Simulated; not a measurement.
# The complex V_N-Sb_Al in AlN (F-43m) at charge +1

Aim: the structure, spin and electronic states of V_N-Sb_Al in AlN (F-43m) with charge +1. The model is a cell of 54 host atoms with 1 site emptied and Sb put on another atom's site.

Main program and level: unnamed code; plane-wave PAW DFT, r2SCAN; relaxation and single points of a defect supercell at fixed charge in a uniform background.

**1. The structure**

The cell holds 53 atoms: 26 Al, 26 N and 1 Sb. Its edges and angles: a = 9.269 Å, b = 9.269 Å, c = 9.269 Å, α = 60.0°, β = 60.0°, γ = 60.0°. It derives from AlN (space group F-43m). Nearest the centre at fractional (0.375, 0.375, 0.542): Sb28 at 0.95 Å, Al27 at 2.38 Å, Al32 at 2.38 Å, Al44 at 2.38 Å, N24 at 2.38 Å, N12 at 2.38 Å, N29 at 2.38 Å, N16 at 3.23 Å. The cell carries charge +1.

As a file:

```xyz
53
Lattice="0.0000 6.5542 6.5542 6.5542 0.0000 6.5542 6.5542 6.5542 0.0000" Properties=species:S:1:pos:R:3 pbc="T T T"
Al    0.0000    0.0000    0.0000
N     1.0924    1.0924    1.0924
Al    2.1847    2.1847    0.0000
N     3.2771    3.2771    1.0924
Al    4.3695    4.3695    0.0000
N     5.4618    5.4618    1.0924
Al    2.1847    0.0000    2.1847
N     3.2771    1.0924    3.2771
Al    4.3695    2.1847    2.1847
N     5.4618    3.2771    3.2771
Al    6.5542    4.3695    2.1847
N     7.6466    5.4618    3.2771
Al    4.3695    0.0000    4.3695
N     5.4618    1.0924    5.4618
Al    6.5542    2.1847    4.3695
N     7.6466    3.2771    5.4618
Al    8.7389    4.3695    4.3695
N     9.8313    5.4618    5.4618
Al    0.0000    2.1847    2.1847
N     1.0924    3.2771    3.2771
Al    2.1847    4.3695    2.1847
N     3.2771    5.4618    3.2771
Al    4.3695    6.5542    2.1847
N     5.4618    7.6466    3.2771
Al    2.1847    2.1847    4.3695
N     3.2771    3.2771    5.4618
Al    4.3695    4.3695    4.3695
Sb    6.5542    6.5542    4.3695
N     7.6466    7.6466    5.4618
Al    4.3695    2.1847    6.5542
N     5.4618    3.2771    7.6466
Al    6.5542    4.3695    6.5542
N     7.6466    5.4618    7.6466
Al    8.7389    6.5542    6.5542
N     9.8313    7.6466    7.6466
Al    0.0000    4.3695    4.3695
N     1.0924    5.4618    5.4618
Al    2.1847    6.5542    4.3695
N     3.2771    7.6466    5.4618
Al    4.3695    8.7389    4.3695
N     5.4618    9.8313    5.4618
Al    2.1847    4.3695    6.5542
N     3.2771    5.4618    7.6466
Al    4.3695    6.5542    6.5542
N     5.4618    7.6466    7.6466
Al    6.5542    8.7389    6.5542
N     7.6466    9.8313    7.6466
Al    4.3695    4.3695    8.7389
N     5.4618    5.4618    9.8313
Al    6.5542    6.5542    8.7389
N     7.6466    7.6466    9.8313
Al    8.7389    8.7389    8.7389
N     9.8313    9.8313    9.8313
```

Screening for the image-charge correction: ε∞ = 4.64, ε0 = 8.51, computed on the host (DFPT, PBEsol, on the r2SCAN cell), and a cell off the functional's own equilibrium shifts the ionic part.

The cell's shortest repeat is 9.3 Å.

**2. Relaxation, r2SCAN**

Each atom starts 0.05 Å or so off its site in a random direction: a symmetric start keeps its symmetry, and would miss off-centre moves and Jahn–Teller distortions. Forces are taken at one point at (¼, ¼, ¼). The cell holds 1 electron fewer than the neutral one, with a uniform background that keeps it neutral on the whole.

File qp1.relax/input.yaml:

```yaml
crystal:
  lattice:
    - [0.0, 6.55418986, 6.55418986]
    - [6.55418986, 0.0, 6.55418986]
    - [6.55418986, 6.55418986, 0.0]
  atoms:
    - { symbol: Al, position: [0.0, 0.0, 0.0] }
    - { symbol: "N", position: [0.08333333, 0.08333333, 0.08333333] }
    - { symbol: Al, position: [0.0, 0.0, 0.33333333] }
    - { symbol: "N", position: [0.08333333, 0.08333333, 0.41666667] }
    - { symbol: Al, position: [0.0, 0.0, 0.66666667] }
    - { symbol: "N", position: [0.08333333, 0.08333333, 0.75] }
    - { symbol: Al, position: [0.0, 0.33333333, 0.0] }
    - { symbol: "N", position: [0.08333333, 0.41666667, 0.08333333] }
    - { symbol: Al, position: [0.0, 0.33333333, 0.33333333] }
    - { symbol: "N", position: [0.08333333, 0.41666667, 0.41666667] }
    - { symbol: Al, position: [0.0, 0.33333333, 0.66666667] }
    - { symbol: "N", position: [0.08333333, 0.41666667, 0.75] }
    - { symbol: Al, position: [0.0, 0.66666667, 0.0] }
    - { symbol: "N", position: [0.08333333, 0.75, 0.08333333] }
    - { symbol: Al, position: [0.0, 0.66666667, 0.33333333] }
    - { symbol: "N", position: [0.08333333, 0.75, 0.41666667] }
    - { symbol: Al, position: [0.0, 0.66666667, 0.66666667] }
    - { symbol: "N", position: [0.08333333, 0.75, 0.75] }
    - { symbol: Al, position: [0.33333333, 0.0, 0.0] }
    - { symbol: "N", position: [0.41666667, 0.08333333, 0.08333333] }
    - { symbol: Al, position: [0.33333333, 0.0, 0.33333333] }
    - { symbol: "N", position: [0.41666667, 0.08333333, 0.41666667] }
    - { symbol: Al, position: [0.33333333, 0.0, 0.66666667] }
    - { symbol: "N", position: [0.41666667, 0.08333333, 0.75] }
    - { symbol: Al, position: [0.33333333, 0.33333333, 0.0] }
    - { symbol: "N", position: [0.41666667, 0.41666667, 0.08333333] }
    - { symbol: Al, position: [0.33333333, 0.33333333, 0.33333333] }
    - { symbol: Sb, position: [0.33333333, 0.33333333, 0.66666667] }
    - { symbol: "N", position: [0.41666667, 0.41666667, 0.75] }
    - { symbol: Al, position: [0.33333333, 0.66666667, 0.0] }
    - { symbol: "N", position: [0.41666667, 0.75, 0.08333333] }
    - { symbol: Al, position: [0.33333333, 0.66666667, 0.33333333] }
    - { symbol: "N", position: [0.41666667, 0.75, 0.41666667] }
    - { symbol: Al, position: [0.33333333, 0.66666667, 0.66666667] }
    - { symbol: "N", position: [0.41666667, 0.75, 0.75] }
    - { symbol: Al, position: [0.66666667, 0.0, 0.0] }
    - { symbol: "N", position: [0.75, 0.08333333, 0.08333333] }
    - { symbol: Al, position: [0.66666667, 0.0, 0.33333333] }
    - { symbol: "N", position: [0.75, 0.08333333, 0.41666667] }
    - { symbol: Al, position: [0.66666667, 0.0, 0.66666667] }
    - { symbol: "N", position: [0.75, 0.08333333, 0.75] }
    - { symbol: Al, position: [0.66666667, 0.33333333, 0.0] }
    - { symbol: "N", position: [0.75, 0.41666667, 0.08333333] }
    - { symbol: Al, position: [0.66666667, 0.33333333, 0.33333333] }
    - { symbol: "N", position: [0.75, 0.41666667, 0.41666667] }
    - { symbol: Al, position: [0.66666667, 0.33333333, 0.66666667] }
    - { symbol: "N", position: [0.75, 0.41666667, 0.75] }
    - { symbol: Al, position: [0.66666667, 0.66666667, 0.0] }
    - { symbol: "N", position: [0.75, 0.75, 0.08333333] }
    - { symbol: Al, position: [0.66666667, 0.66666667, 0.33333333] }
    - { symbol: "N", position: [0.75, 0.75, 0.41666667] }
    - { symbol: Al, position: [0.66666667, 0.66666667, 0.66666667] }
    - { symbol: "N", position: [0.75, 0.75, 0.75] }
  host:
    repeats: [3, 3, 3]
    atoms:
      - { symbol: Al, position: [0.0, 0.0, 0.0] }
      - { symbol: "N", position: [0.25, 0.25, 0.25] }
total_charge: 1
basis:
  ecutwfc: 500
  xc_grid: 2
hamiltonian:
  xc: r2scan
  pseudopotentials: { kind: paw, paw: { folder: soft_1 } }
kpoints:
  mp_grid: { grid: [1, 1, 1], shift: [0.25, 0.25, 0.25] }
scf:
  occupations: { method: fixed }
  max_iter: 60
output:
  forces: true
  charged_corrections:
    epsilon: 4.64
    static_epsilon: 8.51
    defect_position: [0.375, 0.375, 0.541667]
relax:
  f_tol: 0.02
  max_steps: 80
  random_displacement: { amplitude: 0.05, seed: 7188 }
checkpoint:
  write: "../qp1.relax.run"
  compress: false
  write_wavefunctions: true
  write_every: 100000
```

Started as:

```bash
dft run input.yaml --threads 4 --pin off --max-ram 7536MiB --backend cpu --events-out ev --progress --plain --runs-dir out
```

Numbers of over 12 decimals in the logs are rounded to 6 here.

What it wrote:

```text
[... repeated set-up lines and file paths are left out, and long positions are rounded to six places ...]
Engine: dft, x86_64-unknown-linux-gnu
Pseudopotentials: kind: paw
Pseudopotential: Al, paw, valence charge 3, recommended cutoff 500 eV (meta_gga), soft_1/Al.paw
Pseudopotential: N, paw, valence charge 5, recommended cutoff 500 eV (meta_gga), soft_1/N.paw
Pseudopotential: Sb, paw, valence charge 15, recommended cutoff 500 eV (meta_gga), soft_1/Sb.paw
Functional definition: r2SCAN
  parameter k0 = 0.174
  parameter k1 = 0.065
  parameter a1 = 4.9479
  exchange = r2scan_x(k0 = k0, k1 = k1, a1 = a1)
  correlation = r2scan_c
Crystal: 53 atoms, lattice volume = 563.102 Å³
Basis set: ecut = 500 eV, 14331 PW (Γ), exchange–correlation on 144×144×144 points (8 copies of the dense FFT grid, shifted against one another)
Bands: 164, of which v1, the nominal top of the filled ones, is band 111 counted from 1 (110 counted from 0)
Symmetry: 1 space group operations
k-points: 1
Non-local potential: Al, projectors of the file, l = 0: 2, l = 1: 2, l = 2: 1
Non-local potential: N, projectors of the file, l = 0: 2, l = 1: 2, l = 2: 1
Non-local potential: Sb, projectors of the file, l = 0: 2, l = 1: 2, l = 2: 2, l = 3: 1
PAW form: soft (Blöchl's): semilocal exchange-correlation on the pseudo side does not see the compensation charge
PAW frozen core: Al, regenerated for the run's functional (the file was generated under x = pbe(κ = 0.804, μ = 0.219515), c = pbe(β = 0.066725))
PAW frozen core: N, regenerated for the run's functional (the file was generated under x = pbe(κ = 0.804, μ = 0.219515), c = pbe(β = 0.066725))
PAW frozen core: Sb, regenerated for the run's functional (the file was generated under x = pbe(κ = 0.804, μ = 0.219515), c = pbe(β = 0.066725))
PAW one-centre angular grid: Al, 302 points (default); XC on 160 Gauss nodes
PAW one-centre angular grid: N, 302 points (default); XC on 160 Gauss nodes
PAW one-centre angular grid: Sb, 590 points (default); XC on 160 Gauss nodes
Initial density: superposition of atomic densities (chi_scale 0.1, normalization cell, long waves kept (reshape's long-wave potential 0.23 eV rms))
Initial wavefunctions: pseudopotential atomic-orbital guess
Functional: x = r2scan, c = r2scan; τ floored in thin density (d = 2e-4 eV/Å³)
SCF iter   1: F=—  HF=-30666.185545 eV  |F-HF|=—  |Δ(HF+E_count)|=         —  Δρ=1.38e-1  dr2=1.32e2  dr2_τ=1.49e1  ethr=3.10e-3  ⟨swp⟩=4.0  Hψ=561  notcnv=0  defer=50
preconditioner: auto → Resta (q_TF=auto, 2.336 Å⁻¹)  ε∞=3.3  [insulator: Δε(μ)=0.711 eV  Ē_g=15.096 eV  n_scr=112 (ndim 8)  ℏωp=22.8 eV  f_vac=0.000  ε∞_Penn≈3.3]
SCF iter   2: F=—  HF=-30633.370381 eV  |F-HF|=—  |Δ(HF+E_count)|=    3.28e1  Δρ=4.75e-2  dr2=8.85e0  dr2_τ=2.94e0  ethr=3.10e-3  ⟨swp⟩=4.0  Hψ=397  notcnv=0  defer=50
SCF iter   3: F=—  HF=-30635.743169 eV  |F-HF|=—  |Δ(HF+E_count)|=    2.37e0  Δρ=2.43e-2  dr2=2.20e0  dr2_τ=1.15e-1  ethr=3.10e-3  ⟨swp⟩=3.0  Hψ=286  notcnv=0  defer=50
SCF iter   4: F=—  HF=-30636.024821 eV  |F-HF|=—  |Δ(HF+E_count)|=   2.82e-1  Δρ=2.50e-3  dr2=2.90e-2  dr2_τ=3.54e-3  ethr=9.89e-4  ⟨swp⟩=3.0  Hψ=228  notcnv=0  defer=50
SCF iter   5: F=—  HF=-30636.025923 eV  |F-HF|=—  |Δ(HF+E_count)|=   1.10e-3  Δρ=9.80e-4  dr2=5.41e-3  dr2_τ=7.35e-4  ethr=1.31e-5  ⟨swp⟩=3.0  Hψ=231  notcnv=0  defer=51
SCF iter   6: F=—  HF=-30636.025519 eV  |F-HF|=—  |Δ(HF+E_count)|=   4.04e-4  Δρ=3.05e-4  dr2=5.51e-4  dr2_τ=5.81e-5  ethr=2.44e-6  ⟨swp⟩=2.0  Hψ=272  notcnv=0  defer=51
SCF iter   7: F=—  HF=-30636.025603 eV  |F-HF|=—  |Δ(HF+E_count)|=   8.39e-5  Δρ=9.68e-5  dr2=5.80e-5  dr2_τ=5.77e-6  ethr=2.48e-7  ⟨swp⟩=2.0  Hψ=225  notcnv=0  defer=51
SCF iter   8: F=-30636.025605 eV  HF=-30636.025610 eV  |F-HF|=5.02e-6  |Δ(HF+E_count)|=   7.22e-6  Δρ=3.98e-5  dr2=9.65e-6  dr2_τ=1.31e-6  ethr=4.50e-9  ⟨swp⟩=5.0  Hψ=579  notcnv=0
SCF 1 converged in 8 iterations: F = -30636.025605 eV  dr2 = 9.65e-6
  greatest PAW one-centre occupation: 0.996 electrons in one spin orbital (limit 2), on the Sb atom at site 27 (counted from 0), in its partial waves of l = 2
relax step   1: F+E_penalty+E_count = -30636.02560527 eV  Δ(F+E_penalty+E_count) = +0.000e0 eV  max|allowed force component| = 5.586e0 eV/Å  Δτ_max = 0.0000 Å  (8 SCF iters, dr2 threshold 1.00e-5 eV, accepted)
[... the SCF cycles and remarks between the steps are left out from here to the last step ...]
relax step   2: F+E_penalty+E_count = -30638.41043446 eV  Δ(F+E_penalty+E_count) = -2.385e0 eV  max|allowed force component| = 1.057e0 eV/Å  Δτ_max = 0.1494 Å  (6 SCF iters, dr2 threshold 1.00e-4 eV, accepted)
relax step   3: F+E_penalty+E_count = -30638.79874332 eV  Δ(F+E_penalty+E_count) = -3.883e-1 eV  max|allowed force component| = 8.137e-1 eV/Å  Δτ_max = 0.2000 Å  (6 SCF iters, dr2 threshold 6.98e-5 eV, accepted)
relax step   4: F+E_penalty+E_count = -30638.85182892 eV  Δ(F+E_penalty+E_count) = -5.309e-2 eV  max|allowed force component| = 5.872e-1 eV/Å  Δτ_max = 0.1773 Å  (6 SCF iters, dr2 threshold 4.14e-5 eV, accepted)
relax step   5: F+E_penalty+E_count = -30638.95245863 eV  Δ(F+E_penalty+E_count) = -1.006e-1 eV  max|allowed force component| = 7.119e-2 eV/Å  Δτ_max = 0.0762 Å  (5 SCF iters, dr2 threshold 1.00e-4 eV, accepted)
relax step   6: F+E_penalty+E_count = -30638.95336582 eV  Δ(F+E_penalty+E_count) = -9.072e-4 eV  max|allowed force component| = 2.350e-2 eV/Å  Δτ_max = 0.0043 Å  (6 SCF iters, accepted)
SCF iter   1: F=—  HF=-30638.953754 eV  |F-HF|=—  |Δ(HF+E_count)|=         —  Δρ=1.78e-4  dr2=1.66e-4  dr2_τ=3.76e-4  ethr=7.90e-7  ⟨swp⟩=5.0  Hψ=326  notcnv=0  defer=51
SCF iter   2: F=—  HF=-30638.953752 eV  |F-HF|=—  |Δ(HF+E_count)|=   2.01e-6  Δρ=8.72e-5  dr2=3.60e-5  dr2_τ=1.36e-6  ethr=7.46e-8  ⟨swp⟩=2.0  Hψ=283  notcnv=0  defer=49
SCF iter   3: F=—  HF=-30638.953517 eV  |F-HF|=—  |Δ(HF+E_count)|=   2.35e-4  Δρ=3.23e-5  dr2=5.55e-6  dr2_τ=8.61e-7  ethr=1.62e-8  ⟨swp⟩=2.0  Hψ=227  notcnv=0  defer=48
SCF iter   4: F=—  HF=-30638.953517 eV  |F-HF|=—  |Δ(HF+E_count)|=   6.18e-8  Δρ=9.82e-6  dr2=4.07e-7  dr2_τ=4.50e-8  ethr=2.50e-9  ⟨swp⟩=2.0  Hψ=224  notcnv=0  defer=48
SCF iter   5: F=-30638.953517 eV  HF=-30638.953517 eV  |F-HF|=4.12e-9  |Δ(HF+E_count)|=   9.14e-8  Δρ=2.95e-6  dr2=4.68e-8  dr2_τ=5.59e-9  ethr=4.50e-11  ⟨swp⟩=4.0  Hψ=496  notcnv=0
SCF 7 converged in 5 iterations: F = -30638.953517 eV  dr2 = 4.68e-8
relax step   7: F+E_penalty+E_count = -30638.95351712 eV  Δ(F+E_penalty+E_count) = -1.513e-4 eV  max|allowed force component| = 7.323e-3 eV/Å  Δτ_max = 0.0024 Å  (5 SCF iters, accepted)
NSCF: frozen V_eff on 1 k-points
the band table was solved once a step of the walk had ended and its energy, with any forces and stress, was formed, with the checks that follow a solve (956 applications of the Hamiltonian). They found nothing against the state; [...]
iter 1 solved again at ethr=2.11e-11 eV; its pass at ethr=3.10e-3 eV (dr2=4.68e-8 eV) is discarded
SCF iter   1: F=—  HF=-30638.953517 eV  |F-HF|=—  |Δ(HF+E_count)|=         —  Δρ=2.95e-6  dr2=4.68e-8  dr2_τ=5.59e-9  ethr=2.11e-11  ⟨swp⟩=1.0  Hψ=457  notcnv=0
SCF iter   2: F=-30638.953517 eV  HF=-30638.953517 eV  |F-HF|=6.43e-9  |Δ(HF+E_count)|=   4.92e-9  Δρ=1.43e-6  dr2=1.05e-8  dr2_τ=9.97e-10  ethr=2.11e-11  ⟨swp⟩=4.0  Hψ=470  notcnv=0
SCF 8 converged in 2 iterations: F = -30638.953517 eV  dr2 = 1.05e-8
NSCF: frozen V_eff on 1 k-points
the band table was solved once a step of the walk had ended and its energy, with any forces and stress, was formed, with the checks that follow a solve (638 applications of the Hamiltonian). They found nothing against the state; [...]
SCF converged after 2 iterations
Free energy (F): -30638.953517 eV
Harris-Foulkes:  -30638.953517 eV  (|F-HF|=6.43e-9)
Internal energy: -30638.953517 eV  (E = F + TS)
E sigma→0 (E₀):  -30638.953517 eV
Fermi energy:    9.790674 eV
--- Per-component energies (eV) ---
  E_band       = 156.752405
  E_kinetic    = 4261.991569
  E_local      = -7464.141981  (includes V_loc(G=0)·N_el)
  E_nonlocal   = 1523.498897
  E_hartree    = 2911.645910
  E_xc         = -2585.290051
  E_vxc        = -3147.060600  (∫ρ·V_xc dr)
  E_paw        = -20296.482417  (= ΣΔE_a)
  E_vpaw       = -1008.960650  (= ΣTr[D̂ρ^β])
  E_aug_tail   = -0.000064  (compensation charges beyond the density's cutoff)
  E_vtau       = 168.132972  (kinetic-family band-sum trace: ∫τ·v_τ [+ j·A + Jᵃ·Aᵃ] dr)
  E_ewald      = -8988.349942
  E_core_change = -1.825438  (= ΣΔE_core)
  E_smearing   = -0.000000  (= −TS)
  E_closure    = -0.000000  (closes the sum)
  E_deformation_potential = 17.366223  (in the stress; not in F)
  Σ components = -30638.953517   (vs F -30638.953517, Δ=0.00e0)
--- Forces (eV/Å), atoms counted from 1 ---
  atom   1  Al     0.00005033    -0.00090680     0.00209835
  atom   2  N     -0.00043607    -0.00009887    -0.00064193
  [... 9 atoms left out ...]
  atom  12  N     -0.00285112     0.00194377    -0.00017135
  [... 11 atoms left out ...]
  atom  24  N      0.00116276    -0.00195460     0.00193534
  [... 2 atoms left out ...]
  atom  27  Al     0.00419912     0.00197460    -0.00049841
  atom  28  Sb    -0.00087377    -0.00076099     0.00201147
  atom  29  N     -0.00219060    -0.00140467    -0.00505155
  [... 2 atoms left out ...]
  atom  32  Al     0.00414032    -0.00025993    -0.00391974
  atom  33  N     -0.00004304    -0.00079370     0.00200150
  atom  34  Al     0.00032831    -0.00265935     0.00366309
  [... 9 atoms left out ...]
  atom  44  Al     0.00000231     0.00748002    -0.00052289
  [... 1 atom left out ...]
  atom  46  Al    -0.00115607     0.00208808     0.00358442
  [... 7 atoms left out ...]
  max |Σ_I F_I| component: 8.45e-3 eV/Å
--- Charged-cell corrections in eV (Makov–Payne, q = +1.000 e, ε = 8.510) ---
  F (periodic)     = -30638.953517  (uncorrected; the corrections below are reported, never added to it)
  E_corr1          = +0.295917  (monopole, q²α_M/2εL)
  F Makov-Payne    = -30638.657600  (F + E_corr1; no measured alignment; for a localised charge, not one spread in a band: unchecked)
  no potential alignment in this run, which stands beside a crystal: run the host's input off dft write-host-input, and read the two finished runs by dft place-levels (neither reads a slab, a wire or a sheet, whose cell leaves a vacuum)
--- Band table (eV) ---
  k-point 0: bands = ["-21.4591", "-21.4302", "-21.3634", "-21.3446", [... 156 left out ...] "18.1529", "18.4800", "18.5618", "18.6073"]
--- Relaxed structure (7 steps of the walk, 7 accepted, 0 SCFs on fresh bases) ---
  F+E_penalty+E_count = -30638.95351712 eV   max|allowed force component| = 7.323e-3 eV/Å
  atoms:
    - { symbol: Al, position: [-0.001354, -0.001227, 0.000870] }
    - { symbol: N, position: [0.081517, 0.081653, 0.086507] }
    [... 9 atoms left out ...]
    - { symbol: N, position: [0.073659, 0.415666, 0.757504] }
    [... 11 atoms left out ...]
    - { symbol: N, position: [0.415523, 0.073820, 0.757496] }
    [... 2 atoms left out ...]
    - { symbol: Al, position: [0.339167, 0.339224, 0.321155] }
    - { symbol: Sb, position: [0.344289, 0.344467, 0.653577] }
    - { symbol: N, position: [0.420736, 0.420865, 0.771501] }
    [... 2 atoms left out ...]
    - { symbol: Al, position: [0.335686, 0.666467, 0.321449] }
    - { symbol: N, position: [0.415348, 0.743321, 0.417620] }
    - { symbol: Al, position: [0.332148, 0.670527, 0.668153] }
    [... 9 atoms left out ...]
    - { symbol: Al, position: [0.666258, 0.335822, 0.321431] }
    [... 1 atom left out ...]
    - { symbol: Al, position: [0.670399, 0.332275, 0.668133] }
    [... 7 atoms left out ...]
```

Run time: 49 s. Hardware: 4 threads of Intel Xeon Platinum 8223CL at 3.00GHz (Skylake/Cascade Lake), shared host; peak memory 1.3 GiB; 3 min of CPU time.

Relaxation path:

| step | energy less that of the first step (eV) | largest force component (eV/Å) |
| --- | --- | --- |
| 1 | 0.0000 | 5.5860 |
| 2 | -2.3848 | 1.0570 |
| 3 | -2.7731 | 0.8137 |
| 4 | -2.8262 | 0.5872 |
| 5 | -2.9269 | 0.0712 |
| 6 | -2.9278 | 0.0235 |
| 7 | -2.9279 | 0.0073 |

The atoms that moved most (Å, from the sites as typed, ahead of the random displacement, the mean shift of all atoms taken out):

```
atom      dx      dy      dz  length
 N29   0.171   0.171   0.058   0.248
Sb28  -0.011  -0.011   0.148   0.149
Al25   0.068   0.067  -0.045   0.105
Al44  -0.059  -0.078   0.017   0.099
Al32  -0.077  -0.059   0.017   0.099
Al27  -0.039  -0.038   0.080   0.097
 N12   0.045  -0.011  -0.067   0.081
 N24  -0.011   0.045  -0.066   0.081
```

The largest force component ends at 0.0073 eV/Å, within the tolerance of 0.02 eV/Å. The energy fell by 2.93 eV, counted from the randomly displaced start.

Neighbours of the ideal centre at the end:

```csv
atom,distance (Å)
Sb28,0.854
Al44,2.416
Al32,2.417
Al27,2.422
N24,2.461
N12,2.462
N29,2.624
N45,3.168
N33,3.168
N39,3.200
N16,3.201
N22,3.221
N10,3.221
```

[end of part 1 of 2]

[Logs are printed without paths, hosts, clocks, repeated set-up lines and the standing remarks that a program may print on its own settings, such as how far it seeks lower states.]

[Hosts, paths, dates, database ids (printed as entryN), source tags and the programs' standing remarks are cut or masked in the printed files.]

[A defect's name tells the site on which it was built; relaxed atoms can leave that site.]

[For some hosts the program warned that the k-mesh of the response run may be too coarse for force constants and the static dielectric constant; such warnings are not shown here.]
